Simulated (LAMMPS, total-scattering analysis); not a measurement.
# Reading the total scattering of a disordered sample

The sample: 49SiO2-12ZrO2-39Fe2O3 (mol %) (Si 13.1, Zr 3.2, Fe 20.5, O 63.3 atom %) at 2000 K, zero pressure, ρ₀ = 0.0880 Å⁻³. The data come from classical molecular dynamics (LAMMPS) with the Morse and Coulomb pair potential with partial charges (Pedone, Malavasi, Menziani, Cormack and Segre, J. Phys. Chem. B 110, 11780 (2006)). The average runs over 8.0 ps of 596 atoms. It is a slowly flowing liquid; how it was made: 596 atoms placed at random at 3.35 g/cm^3, melted at 4000 K for 8 ps, cooled at 150 K/ps. Whether this temperature lies above the real melting point isn't tested here; fast cooling can keep a melt undercooled.

The totals are in Faber–Ziman form. Below 4 Å⁻¹ the partials are summed on the cell's own reciprocal vectors (from 0.33 Å⁻¹) and folded with a Gaussian of σ = 0.07 Å⁻¹; above it they are transforms of g(r) out to 9.4 Å, tapered over the last 40 %. X-rays take neutral-atom form factors, neutrons coherent lengths (Si 4.15071, Zr 7.16, Fe 9.45, O 5.8037 fm). G(r) = 4πrρ₀[g(r) − 1] carries the resolution of a Lorch-windowed transform up to 25 Å⁻¹. The patterns are simulated, not measured. The potential has fixed partial charges and no three-body term, so angles and changes of cation coordination with composition are its weak points, and some glasses come out too dense.

| Q (Å⁻¹) | X-ray | neutron |
| --- | --- | --- |
| 0.6 | -0.17 | 0.16 |
| 0.9 | -0.17 | 0.07 |
| 1.2 | -0.16 | 0.07 |
| 1.5 | -0.03 | 0.16 |
| 1.8 | 0.36 | 0.38 |
| 2.1 | 1.27 | 0.82 |
| 2.4 | 1.34 | 0.65 |
| 2.7 | 0.54 | 0.94 |
| 3.0 | 0.63 | 1.05 |
| 3.3 | 0.83 | 1.01 |
| 3.6 | 1.03 | 1.02 |
| 3.9 | 1.24 | 1.09 |
| 4.2 | 1.38 | 1.17 |
| 4.5 | 1.27 | 1.16 |
| 4.8 | 1.00 | 1.09 |
| 5.1 | 0.81 | 0.99 |
| 5.4 | 0.80 | 0.91 |
| 5.7 | 0.90 | 0.89 |
| 6.0 | 1.00 | 0.91 |
| 6.3 | 1.05 | 0.95 |
| 6.6 | 1.05 | 0.99 |
| 6.9 | 1.03 | 1.03 |
| 7.2 | 1.02 | 1.07 |
| 7.5 | 1.01 | 1.06 |
| 7.8 | 0.99 | 1.03 |
| 8.1 | 0.98 | 0.99 |
| 8.4 | 0.99 | 0.97 |
| 8.7 | 1.00 | 0.96 |
| 9.0 | 1.00 | 0.97 |
| 9.3 | 1.00 | 0.99 |
| 9.6 | 1.01 | 1.01 |
| 9.9 | 1.01 | 1.03 |
| 10.2 | 1.02 | 1.03 |
| 10.5 | 1.01 | 1.02 |
| 10.8 | 0.99 | 0.99 |
| 11.1 | 0.98 | 0.98 |
| 11.4 | 0.98 | 0.98 |
| 11.7 | 0.98 | 0.98 |
| 12.0 | 0.99 | 0.99 |

G(r):

```
r (Å)  X-ray  neutron
  1.0  -1.11    -1.10
  1.1  -1.23    -1.21
  1.2  -1.32    -1.32
  1.3  -1.35    -1.41
  1.4  -1.17    -1.26
  1.5  -0.80    -0.84
  1.6  -0.53    -0.50
  1.7  -0.42    -0.32
  1.8  -0.13     0.10
  1.9   0.37     0.71
  2.0   0.71     0.91
  2.1   0.53     0.49
  2.2  -0.11    -0.23
  2.3  -0.77    -0.71
  2.4  -1.18    -0.68
  2.5  -1.36    -0.33
  2.6  -1.36     0.05
  2.7  -1.20     0.30
  2.8  -0.83     0.36
  2.9  -0.26     0.35
  3.0   0.42     0.33
  3.1   1.03     0.33
  3.2   1.34     0.28
  3.3   1.42     0.21
  3.4   1.37     0.14
  3.5   1.19     0.05
  3.6   0.89    -0.03
  3.7   0.61    -0.07
  3.8   0.33    -0.08
  3.9   0.08    -0.07
  4.0  -0.05    -0.04
  4.1  -0.11     0.01
  4.2  -0.11     0.08
  4.3  -0.07     0.17
  4.4  -0.08     0.23
  4.5  -0.12     0.23
  4.6  -0.19     0.22
  4.7  -0.34     0.15
  4.8  -0.49     0.05
  4.9  -0.54     0.01
  5.0  -0.53    -0.01
  5.1  -0.52    -0.07
  5.2  -0.49    -0.12
  5.3  -0.41    -0.12
  5.4  -0.31    -0.13
  5.5  -0.19    -0.17
  5.6  -0.05    -0.22
  5.7   0.11    -0.22
  5.8   0.24    -0.19
  5.9   0.32    -0.17
  6.0   0.39    -0.13
```

Q: Assign the low-r maxima. Which coordination numbers can be read off, and what are they?

Each pair enters with the weight ci cj fi fj (2 − δij)/⟨f⟩², taking f = Z for X-rays at Q = 0: Fe–O 0.30 / 0.35; O–O 0.14 / 0.33; Fe–Fe 0.16 / 0.09; Si–Fe 0.11 / 0.05; Si–O 0.10 / 0.10; Zr–Fe 0.07 / 0.02; Zr–O 0.07 / 0.04; Si–Zr 0.03 / 0.01 (X-ray / neutron).

| radiation | maximum (Å) | G (Å⁻²) | pairs that make it (share of the curvature of G, each pair at the same resolution) |
| --- | --- | --- | --- |
| X-ray | 2.02 | 0.73 | Fe–O 67 %, Zr–O 32 % |
| X-ray | 3.31 | 1.42 | Si–Fe 70 %, Si–Zr 20 % |
| neutron | 1.98 | 0.93 | Fe–O 96 % |
| neutron | 2.82 | 0.37 | O–O 100 % |
| neutron | 4.44 | 0.24 | Fe–O 90 % |

The first shell (Si–O, 1.59 Å) shares its range with Fe–O (1.93 Å) and Zr–O (2.11 Å), whose foot makes its area a rough count only. The maxima can be assigned, but 2 totals can't separate 10 partials, so the counts below come from the model itself.

From the coordinates:

| pair | first peak (Å) | g there | first minimum (Å) | g there | neighbours |
| --- | --- | --- | --- | --- | --- |
| Si–O | 1.59 | 8.0 | 2.36 | 0.10 | 4.1 O per Si, 0.9 Si per O |
| Fe–O | 1.93 | 3.9 | 2.88 | 0.43 | 6.1 O per Fe, 2.0 Fe per O |
| Zr–O | 2.11 | 5.9 | 2.84 | 0.21 | 6.4 O per Zr, 0.3 Zr per O |
| O–O | 2.72 | 2.6 | 3.78 | 0.63 | 12.3 |
| Si–Si | 3.08 | 2.2 | 3.60 | 0.74 | 1.4 |
| Fe–Fe | 3.16 | 2.4 | 4.46 | 0.55 | 6.7 |
| Zr–Fe | 3.23 | 2.3 | 4.46 | 0.45 | 6.4 Fe per Zr, 1.0 Zr per Fe |
| Si–Fe | 3.26 | 2.9 | 4.22 | 0.59 | 5.9 Fe per Si, 3.7 Si per Fe |
| Si–Zr | 3.45 | 3.6 | 4.16 | 0.59 | 1.0 Zr per Si, 4.0 Si per Zr |

Bonded neighbours (only these pairs count: cutoffs Si–O 2.36 Å, Zr–O 2.84 Å, Fe–O 2.88 Å): Si: 4 90 %, 5 9.6 %, 6 0.6 %; Zr: 5 3.9 %, 6 51 %, 7 40 %, 8 5.3 %; Fe: 4 2.0 %, 5 17 %, 6 53 %, 7 23 %, 8 4.9 %; O: 2 16 %, 3 54 %, 4 27 %, 5 2.4 %. For Fe–O g doesn't fall to zero at the cutoff, so those shares hang on where it is put. Bridging oxygens per network former of four or fewer bonds: Si: Q0 26 %, Q1 40 %, Q2 24 %, Q3 8.2 %, Q4 1.4 %. Oxygen by network formers bound (Si, B, P, Ge and Al count): none 28 %, one 60 %, two 13 %. O–Si–O peak at 104°, Si–O–Si peak at 154° and O–Zr–O peak at 80°. These counts come from 4 frames.

Anions around each cation, with the position of the first peak: Zr 6.4 (Zr–O 2.11 Å, to 2.84 Å), Fe 6.1 (Fe–O 1.93 Å, to 2.88 Å) and Si 4.1 (Si–O 1.59 Å, to 2.36 Å). The weights that differ most between the probes (X-ray, neutron): O–O 0.14 and 0.33, Fe–Fe 0.16 and 0.09 and Si–Fe 0.11 and 0.05.

Run time: 1.7 min on 1 thread of Arm Neoverse V2, shared host (LAMMPS, dynamics of 36947 steps in all, Zr19Fe122Si78O377, 596 atoms).

[Logs are printed without paths, hosts, clocks, repeated set-up lines and the standing remarks that a program may print on its own settings, such as how far it seeks lower states.]
